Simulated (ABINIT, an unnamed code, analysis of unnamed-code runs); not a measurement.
# AlN (P6_3mc):Ca_Al-Bi_N, transition levels from a 72-atom cell

Aim: transition levels and formation energies of Ca_Al-Bi_N in AlN (P6_3mc), from a cell of 72 host atoms with 1 Al and 1 N taken out and 1 Ca and 1 Bi put in.

Calculated with the unnamed code; plane-wave PAW DFT, LDA.

## 1. The starting structure

The cell holds 72 atoms: 35 Al, 35 N, 1 Bi and 1 Ca. Its edges and angles: a = 9.267 Å, b = 9.267 Å, c = 9.886 Å, α = 90.0°, β = 90.0°, γ = 120.0°. It derives from AlN (space group P6_3mc). Nearest the centre at fractional (0.333, 0.500, 0.470): Bi11 at 0.94 Å, Ca34 at 0.94 Å, Al9 at 2.36 Å, N40 at 2.36 Å, Al10 at 2.38 Å, Al2 at 2.38 Å, N43 at 2.38 Å, N35 at 2.38 Å.

As a file:

```xyz
72
Lattice="9.2665 0.0000 0.0000 -4.6333 8.0251 0.0000 0.0000 0.0000 9.8861" Properties=species:S:1:pos:R:3 pbc="T T T"
Al    1.5444    0.8917    2.4666
Al    0.0000    1.7833    4.9381
N     1.5444    0.8917    4.3548
N     0.0000    1.7833    1.8833
Al    1.5444    0.8917    7.4096
Al    0.0000    1.7833    9.8812
N     1.5444    0.8917    9.2978
N     0.0000    1.7833    6.8263
Al    0.0000    3.5667    2.4666
Al   -1.5444    4.4584    4.9381
Bi    0.0000    3.5667    4.3548
N    -1.5444    4.4584    1.8833
Al    0.0000    3.5667    7.4096
Al   -1.5444    4.4584    9.8812
N     0.0000    3.5667    9.2978
N    -1.5444    4.4584    6.8263
Al   -1.5444    6.2417    2.4666
Al   -3.0888    7.1334    4.9381
N    -1.5444    6.2417    4.3548
N    -3.0888    7.1334    1.8833
Al   -1.5444    6.2417    7.4096
Al   -3.0888    7.1334    9.8812
N    -1.5444    6.2417    9.2978
N    -3.0888    7.1334    6.8263
Al    4.6333    0.8917    2.4666
Al    3.0888    1.7833    4.9381
N     4.6333    0.8917    4.3548
N     3.0888    1.7833    1.8833
Al    4.6333    0.8917    7.4096
Al    3.0888    1.7833    9.8812
N     4.6333    0.8917    9.2978
N     3.0888    1.7833    6.8263
Al    3.0888    3.5667    2.4666
Ca    1.5444    4.4584    4.9381
N     3.0888    3.5667    4.3548
N     1.5444    4.4584    1.8833
Al    3.0888    3.5667    7.4096
Al    1.5444    4.4584    9.8812
N     3.0888    3.5667    9.2978
N     1.5444    4.4584    6.8263
Al    1.5444    6.2417    2.4666
Al    0.0000    7.1334    4.9381
N     1.5444    6.2417    4.3548
N     0.0000    7.1334    1.8833
Al    1.5444    6.2417    7.4096
Al    0.0000    7.1334    9.8812
N     1.5444    6.2417    9.2978
N     0.0000    7.1334    6.8263
Al    7.7221    0.8917    2.4666
Al    6.1777    1.7833    4.9381
N     7.7221    0.8917    4.3548
N     6.1777    1.7833    1.8833
Al    7.7221    0.8917    7.4096
Al    6.1777    1.7833    9.8812
N     7.7221    0.8917    9.2978
N     6.1777    1.7833    6.8263
Al    6.1777    3.5667    2.4666
Al    4.6333    4.4584    4.9381
N     6.1777    3.5667    4.3548
N     4.6333    4.4584    1.8833
Al    6.1777    3.5667    7.4096
Al    4.6333    4.4584    9.8812
N     6.1777    3.5667    9.2978
N     4.6333    4.4584    6.8263
Al    4.6333    6.2417    2.4666
Al    3.0888    7.1334    4.9381
N     4.6333    6.2417    4.3548
N     3.0888    7.1334    1.8833
Al    4.6333    6.2417    7.4096
Al    3.0888    7.1334    9.8812
N     4.6333    6.2417    9.2978
N     3.0888    7.1334    6.8263
```

The host's dielectric constants go in as inputs: (4.48, 4.48, 4.71) for the electrons alone, (8.13, 8.13, 9.66) with the ions, computed on the host (DFPT, PBEsol (unnamed code)).

The cell's shortest repeat is 9.3 Å.

## 2. The unnamed code: the charge states

Each charge needs its own total energy at its own relaxed structure. The atoms start from small random displacements, which break the symmetry of the ideal sites. A uniform background keeps charged cells neutral.

Method: plane-wave PAW DFT, LDA. One state in full; the table below says how the others differ.

The input, input.yaml:

```yaml
crystal:
  lattice:
    - [9.2665478325, 8.54e-08, 0.0]
    - [-4.6332739902, 8.0250657856, 0.0]
    - [0.0, 0.0, 9.8860872122]
  atoms:
    - { symbol: Al, position: [0.2262316913, 0.1169399246, 0.2480398327] }
    - { symbol: Al, position: [0.1149521882, 0.2199055113, 0.499790178] }
    - { symbol: "N", position: [0.228081136, 0.1147678685, 0.4389182755] }
    - { symbol: "N", position: [0.1062792674, 0.2231951661, 0.1901736066] }
    - { symbol: Al, position: [0.2280123594, 0.1120184001, 0.749629975] }
    - { symbol: Al, position: [0.1168950982, 0.2238869719, 1.0009892205] }
    - { symbol: "N", position: [0.217003639, 0.1092870894, 0.9378347764] }
    - { symbol: "N", position: [0.1060498576, 0.2184573632, 0.687784719] }
    - { symbol: Al, position: [0.2170142032, 0.4421753623, 0.2467438266] }
    - { symbol: Al, position: [0.110277479, 0.5579615938, 0.5037589093] }
    - { symbol: Bi, position: [0.2190908753, 0.4473639144, 0.4392962031] }
    - { symbol: "N", position: [0.1080250366, 0.5569317581, 0.187060399] }
    - { symbol: Al, position: [0.2166045198, 0.442086296, 0.7473560196] }
    - { symbol: Al, position: [0.1122593106, 0.5609936355, 1.0014831901] }
    - { symbol: "N", position: [0.2213108733, 0.4477835364, 0.9369793506] }
    - { symbol: "N", position: [0.1099413114, 0.5544615351, 0.6855532101] }
    - { symbol: Al, position: [0.2241815442, 0.7774013254, 0.2541317867] }
    - { symbol: Al, position: [0.1092954257, 0.8920666444, 0.5024587072] }
    - { symbol: "N", position: [0.2212110501, 0.7747356229, 0.4448856909] }
    - { symbol: "N", position: [0.113397788, 0.8887226258, 0.1859562004] }
    - { symbol: Al, position: [0.2180890468, 0.7719962559, 0.7480197312] }
    - { symbol: Al, position: [0.1147810858, 0.8880819209, 1.0027535293] }
    - { symbol: "N", position: [0.2253046578, 0.7838800278, 0.939477513] }
    - { symbol: "N", position: [0.1116690326, 0.8943891058, 0.6893051786] }
    - { symbol: Al, position: [0.5569767719, 0.1147520689, 0.2454150374] }
    - { symbol: Al, position: [0.4479280485, 0.2280495212, 0.4977938775] }
    - { symbol: "N", position: [0.5523341157, 0.110502666, 0.4362719658] }
    - { symbol: "N", position: [0.4490783393, 0.2222533452, 0.1931131135] }
    - { symbol: Al, position: [0.5536909154, 0.115233727, 0.7485865255] }
    - { symbol: Al, position: [0.4460895446, 0.227098333, 0.9964427404] }
    - { symbol: "N", position: [0.557984083, 0.1077658622, 0.9423493854] }
    - { symbol: "N", position: [0.4438808755, 0.2247977632, 0.6947637053] }
    - { symbol: Al, position: [0.5613687566, 0.4492440551, 0.2499059983] }
    - { symbol: Ca, position: [0.4388335363, 0.5546980845, 0.4982771675] }
    - { symbol: "N", position: [0.553108593, 0.4481831421, 0.4405113967] }
    - { symbol: "N", position: [0.4463875495, 0.5514242265, 0.1900358431] }
    - { symbol: Al, position: [0.5586528953, 0.4477649217, 0.7454401147] }
    - { symbol: Al, position: [0.448665345, 0.5567052281, 0.9958925701] }
    - { symbol: "N", position: [0.5575575615, 0.4479410785, 0.9446771808] }
    - { symbol: "N", position: [0.4460170658, 0.5534041826, 0.6945435869] }
    - { symbol: Al, position: [0.5568444735, 0.7740239503, 0.2467655937] }
    - { symbol: Al, position: [0.4394233293, 0.8856804195, 0.4965800294] }
    - { symbol: "N", position: [0.550149569, 0.7773500671, 0.4391661272] }
    - { symbol: "N", position: [0.4486428941, 0.8873771453, 0.1889141673] }
    - { symbol: Al, position: [0.5583111875, 0.7834024337, 0.7473272906] }
    - { symbol: Al, position: [0.4441343519, 0.883352993, 0.9997809204] }
    - { symbol: "N", position: [0.5539553748, 0.7768927342, 0.9453852164] }
    - { symbol: "N", position: [0.4504022, 0.8924118733, 0.6891085773] }
    - { symbol: Al, position: [0.8855027731, 0.1092267401, 0.2452604006] }
    - { symbol: Al, position: [0.7753825139, 0.2223864848, 0.4950110698] }
    - { symbol: "N", position: [0.8867287637, 0.1107948784, 0.4451874791] }
    - { symbol: "N", position: [0.7801507609, 0.2275686502, 0.1879162739] }
    - { symbol: Al, position: [0.8937148454, 0.1157251076, 0.7470574247] }
    - { symbol: Al, position: [0.7804123001, 0.2282188514, 0.9981724947] }
    - { symbol: "N", position: [0.8845364507, 0.1082905862, 0.9440660783] }
    - { symbol: "N", position: [0.7739698037, 0.2176424281, 0.6873780227] }
    - { symbol: Al, position: [0.8883796203, 0.4400717204, 0.2462603676] }
    - { symbol: Al, position: [0.7722312638, 0.5541462255, 0.5014187029] }
    - { symbol: "N", position: [0.8886493878, 0.4444502113, 0.4455504084] }
    - { symbol: "N", position: [0.7818318074, 0.5587182316, 0.1941879522] }
    - { symbol: Al, position: [0.8907037969, 0.448903801, 0.7459914507] }
    - { symbol: Al, position: [0.774549813, 0.5567283142, 0.99605386] }
    - { symbol: "N", position: [0.8832825833, 0.4428193339, 0.9385876384] }
    - { symbol: "N", position: [0.776122403, 0.5559320223, 0.6952413008] }
    - { symbol: Al, position: [0.8945034561, 0.7797600976, 0.2515537748] }
    - { symbol: Al, position: [0.7715937837, 0.8856351078, 0.5000998142] }
    - { symbol: "N", position: [0.8855913679, 0.7715515484, 0.4405686228] }
    - { symbol: "N", position: [0.7725557325, 0.8852295792, 0.1879201678] }
    - { symbol: Al, position: [0.8927348194, 0.7756154317, 0.7505834839] }
    - { symbol: Al, position: [0.7762227494, 0.8840466376, 0.99642478] }
    - { symbol: "N", position: [0.8840286801, 0.7776178731, 0.938155676] }
    - { symbol: "N", position: [0.7822461885, 0.893833394, 0.6929409805] }
total_charge: -1
basis:
  ecutwfc: 420
  xc_grid: 2
hamiltonian:
  xc: lda
kpoints:
  mp_grid: { grid: [1, 1, 1], shift: [0.25, 0.25, 0.25] }
scf:
  occupations: { method: fixed }
  max_iter: 100
output:
  forces: true
  eigenvalues: unsolved
  write_density: true
  write_potential: true
  volumetric_format: npy
relax:
  f_tol: 0.02
  max_steps: 70
```

On the command line:

```console
> dft run input.yaml --threads 4 --pin off --max-ram 7536MiB --backend cpu --events-out ev --progress --plain --runs-dir out
```

Numbers of over 12 decimals in the logs are rounded to 6 here.

The program printed:

```text
[... repeated set-up lines and file paths are left out, and long positions are rounded to six places ...]
settings of this run that can trade accuracy for cost: output.eigenvalues: unsolved. Do not mix this run's numbers with those of runs without the same settings; the input reference describes each key
The last accepted step is kept in <dir> (removed where the run ends without a failure and the disk answers)
Engine: dft, aarch64-unknown-linux-gnu
Pseudopotentials: kind: paw
Pseudopotential: Al, paw, valence charge 3, recommended cutoff 420 eV (normal), Al.paw
Pseudopotential: N, paw, valence charge 5, recommended cutoff 420 eV (normal), N.paw
Pseudopotential: Bi, paw, valence charge 15, recommended cutoff 420 eV (normal), Bi.paw
Pseudopotential: Ca, paw, valence charge 10, recommended cutoff 420 eV (normal), Ca.paw
Functional definition: SPW92
  exchange = slater_x
  correlation = pw_c
Crystal: 72 atoms, lattice volume = 735.175 Å³
Basis set: ecut = 420 eV, 14445 PW (Γ), exchange–correlation on 128×128×144 points (8 copies of the dense FFT grid, shifted against one another)
Bands: 225, of which v1, the nominal top of the filled ones, is band 153 counted from 1 (152 counted from 0)
Symmetry: 1 space group operations
Space group: P1 (ITA 1), of the structure as read, at distance tolerance 9.0e-5 Å
k-points: 1
Non-local potential: Al, projectors of the file, l = 0: 2, l = 1: 2, l = 2: 1
Non-local potential: N, projectors of the file, l = 0: 2, l = 1: 2, l = 2: 1
Non-local potential: Bi, projectors of the file, l = 0: 2, l = 1: 2, l = 2: 2, l = 3: 2
[...]
atom  11  Bi    -0.00368769    -0.00154946     0.00005674
  [... 1 atom left out ...]
  atom  13  Al    -0.00121357    -0.00030698    -0.00215931
  [... 20 atoms left out ...]
  atom  34  Ca    -0.00005985    -0.00047661     0.00099830
  atom  35  N      0.00048376    -0.00147905    -0.00163546
  atom  36  N      0.00009043    -0.00001362    -0.00268571
  [... 3 atoms left out ...]
  atom  40  N      0.00128725     0.00085851     0.00247821
  [... 2 atoms left out ...]
  atom  43  N     -0.00070063     0.00096915    -0.00107259
  [... 29 atoms left out ...]
  max |Σ_I F_I| component: 2.41e-5 eV/Å
--- Band table (eV) ---
  k-point 0: bands = ["-28.8683", "-11.4457", "-11.2723", "-11.2547", [... 217 left out ...] "17.7541", "17.8803", "17.9328", "17.9858"]
--- Relaxed structure (12 steps of the walk, 11 accepted, 0 SCFs on fresh bases) ---
  F+E_penalty+E_count = -44984.98735439 eV   max|allowed force component| = 8.540e-3 eV/Å
  atoms:
    - { symbol: Al, position: [0.217344, 0.110916, 0.250088] }
    - { symbol: Al, position: [0.102679, 0.200504, 0.513969] }
    [... 6 atoms left out ...]
    - { symbol: Al, position: [0.227014, 0.447426, 0.183041] }
    - { symbol: Al, position: [0.101462, 0.570682, 0.514295] }
    - { symbol: Bi, position: [0.281959, 0.476711, 0.431378] }
    [... 1 atom left out ...]
    - { symbol: Al, position: [0.216847, 0.442488, 0.748481] }
    [... 20 atoms left out ...]
    - { symbol: Ca, position: [0.569035, 0.618462, 0.551868] }
    - { symbol: N, position: [0.579569, 0.429501, 0.425799] }
    - { symbol: N, position: [0.459716, 0.563148, 0.162369] }
    [... 3 atoms left out ...]
    - { symbol: N, position: [0.446799, 0.557040, 0.753763] }
    [... 2 atoms left out ...]
    - { symbol: N, position: [0.580656, 0.818918, 0.425786] }
    [... 29 atoms left out ...]
settings of this run that can trade accuracy for cost: output.eigenvalues: unsolved. Do not mix this run's numbers with those of runs without the same settings; the input reference describes each key
[key lines of the parts left out:]
SCF converged after 5 iterations
Free energy (F): -44984.987354 eV
Fermi energy:    9.834444 eV
```

Run time: 91 s. Hardware: 4 threads of Arm Neoverse V2, shared host; peak memory 1.1 GiB; 5.7 min of CPU time.

The runs, on 4 threads of Arm Neoverse V2, shared host:

```csv
charge,moment held (μB),k-points,occupations,outcome,force calls,largest force component (eV/Å),time
−1,no spin,"one point at (¼, ¼, ¼)",fixed,converged,12,0.0085,91 s
−2,1,"one point at (¼, ¼, ¼)",fixed,converged,12,0.012,3.4 min
0,1,"one point at (¼, ¼, ¼)",fixed,converged,12,0.011,3.3 min
+1,no spin,"one point at (¼, ¼, ¼)",fixed,converged,18,0.016,2.5 min
```

## 3. Corrections and levels

A charged cell interacts with its periodic copies and the background. The energy of a point charge, screened by the host's static dielectric constant, removes the leading part. The potential at far atoms (Gaussian weight of 0.7 Å), less the host's and less the model's, gives a shift, which enters times the charge.

The host is the defect-free supercell at the same k-points; band edges come from the unit cell, dense mesh. Chemical potentials: Al (fcc), Bi (A7 rhombohedral), Ca (fcc) and N (N2 molecule), in the same program.

unnamed code, by state, in eV:

```csv
charge,moment (μB),"energy over the host, electrons at the valence top",point-charge term,shift at far sites,its spread,correction
−2,1,-12951.10,1.059,0.528,0.139,0.004
−1,0,-12956.10,0.265,0.489,0.136,-0.224
0,1,-12958.90,0.000,0.447,0.148,0.000
+1,0,-12961.30,0.265,0.419,0.147,0.683
```

Potentials at atomic sites for charge −2, some of the atoms:

```csv
atom,"distance from the model charge, at the starting site (Å)",potential less the host's (eV),point-charge model (eV)
Al10,2.589,0.420,0.273
Al13,2.900,0.495,0.220
Al41,3.227,0.984,0.076
N8,3.390,0.333,0.035
N51,3.816,0.506,-0.035
Al1,3.893,0.655,-0.068
Al5,4.288,0.189,-0.124
Al57,4.448,0.480,-0.130
Al61,4.840,0.118,-0.170
N27,4.956,0.728,-0.114
N39,5.304,0.183,-0.175
N24,5.442,0.269,-0.178
N23,5.678,0.199,-0.217
N55,6.094,0.214,-0.239
```

Levels between the charges obtained, the lowest state of each, in eV from the valence top:

```csv
level,corrected,uncorrected
(+1/0),1.792,2.476
(0/−1),2.499,2.723
(−1/−2),5.290,5.062
```

Limit set by the element alone; other compounds of these elements are not counted. Chemical potentials from the elements' reference states: Al 0.00 eV, N -3.41 eV, Ca 0.00 eV, Bi 0.00 eV. Formation energy by charge state (Al-rich; gap 4.42 eV):

```csv
charge,at valence top (eV),at conduction bottom (eV),correction included (eV)
+1,7.97,12.39,0.68
0,9.76,9.76,0.00
−1,12.26,7.85,-0.22
−2,17.55,8.72,0.00
```

(Fermi level (eV), lowest formation energy (eV)): (0.00, 7.97), (0.40, 8.37), (0.80, 8.77), (1.20, 9.17), (1.60, 9.58), (2.01, 9.76), (2.41, 9.76), (2.81, 9.45), (3.21, 9.05), (3.61, 8.65), (4.01, 8.25), (4.42, 7.85)

Limit set by the element alone; other compounds of these elements are not counted. Chemical potentials from the elements' reference states: N 0.00 eV, Al -3.41 eV, Ca 0.00 eV, Bi 0.00 eV. Formation energy by charge state (N-rich; gap 4.42 eV):

```csv
charge,at valence top (eV),at conduction bottom (eV),correction included (eV)
+1,7.97,12.39,0.68
0,9.76,9.76,0.00
−1,12.26,7.85,-0.22
−2,17.55,8.72,0.00
```

| Fermi level (eV) | lowest formation energy (eV) |
| --- | --- |
| 0.00 | 7.97 |
| 0.40 | 8.37 |
| 0.80 | 8.77 |
| 1.20 | 9.17 |
| 1.60 | 9.58 |
| 2.01 | 9.76 |
| 2.41 | 9.76 |
| 2.81 | 9.45 |
| 3.21 | 9.05 |
| 3.61 | 8.65 |
| 4.01 | 8.25 |
| 4.42 | 7.85 |

## 4. Results

```json
{
 "gap of the host": "4.42 eV",
 "level (plus 1/0)": "1.79 eV above the valence top",
 "level (0/minus 1)": "2.50 eV above the valence top",
 "formation energy at charge plus 1, Fermi level at the valence top, the exchanged atoms from their elements": "11.38 eV",
 "formation energy at charge 0, Fermi level at the valence top, the exchanged atoms from their elements": "13.17 eV",
 "formation energy at charge minus 1, Fermi level at the valence top, the exchanged atoms from their elements": "15.67 eV"
}
```

In words: With the unnamed code, Ca_Al-Bi_N has (+1/0) at 1.79 and (0/−1) at 2.50 eV above the valence top, in a gap of 4.42 eV (charges −2 to +1 were run). The largest correction, 0.683 eV at charge +1, is 0.265 eV from the point charge and 0.419 eV from the shift. Of the steps between neighbouring charges, (−1/−2) (5.29 eV) lies outside the gap. Where such a step puts a carrier into a host band, it costs more at these k-points than at the band edge (no band-filling term is applied), and its value means little; where the carrier stays bound, the too small gap or a large relaxation puts the step outside. At this k-point the host supercell misses the unit cell's energy on a dense mesh by 0.015 eV an atom, so the levels may move on a mesh. The largest move off an ideal site is 1.2 Å at charge 0 and 1.3 Å at +1; each charge was relaxed from one start, so a lower structure may have been missed. At charge +1, the highest that was run, a filled one-electron level stands about 1.7 eV above the valence top, so further levels may lie in the gap at charges that weren't run. The potential shift scatters over the far sites; times the charge that is up to 0.28 eV, a measure of how far the corrections hold. The foreign element is taken from its own standard phase; compounds that it forms with the host's elements would lower its chemical potential, for oxides and fluorides by several eV, and raise these energies as much. The elemental reference is the N2 molecule, taken at 0 K, with no correction of the binding and no zero-point energy. Keep in mind: one k-point off the zone centre stands for the whole zone; LDA makes the gap too small and tends to spread out bound carriers; spin–orbit coupling, which can matter with heavy atoms, is left out.

[Logs are printed without paths, hosts, clocks, repeated set-up lines and the standing remarks that a program may print on its own settings, such as how far it seeks lower states.]

[Hosts, paths, dates, database ids (printed as entryN), source tags and the programs' standing remarks are cut or masked in the printed files.]

[Where a table of states has a column of steps, it counts the stored structures, which are thinned; the runs took as many ionic steps or more.]

[For some hosts the program warned that the k-mesh of the response run may be too coarse for force constants and the static dielectric constant; such warnings are not shown here.]
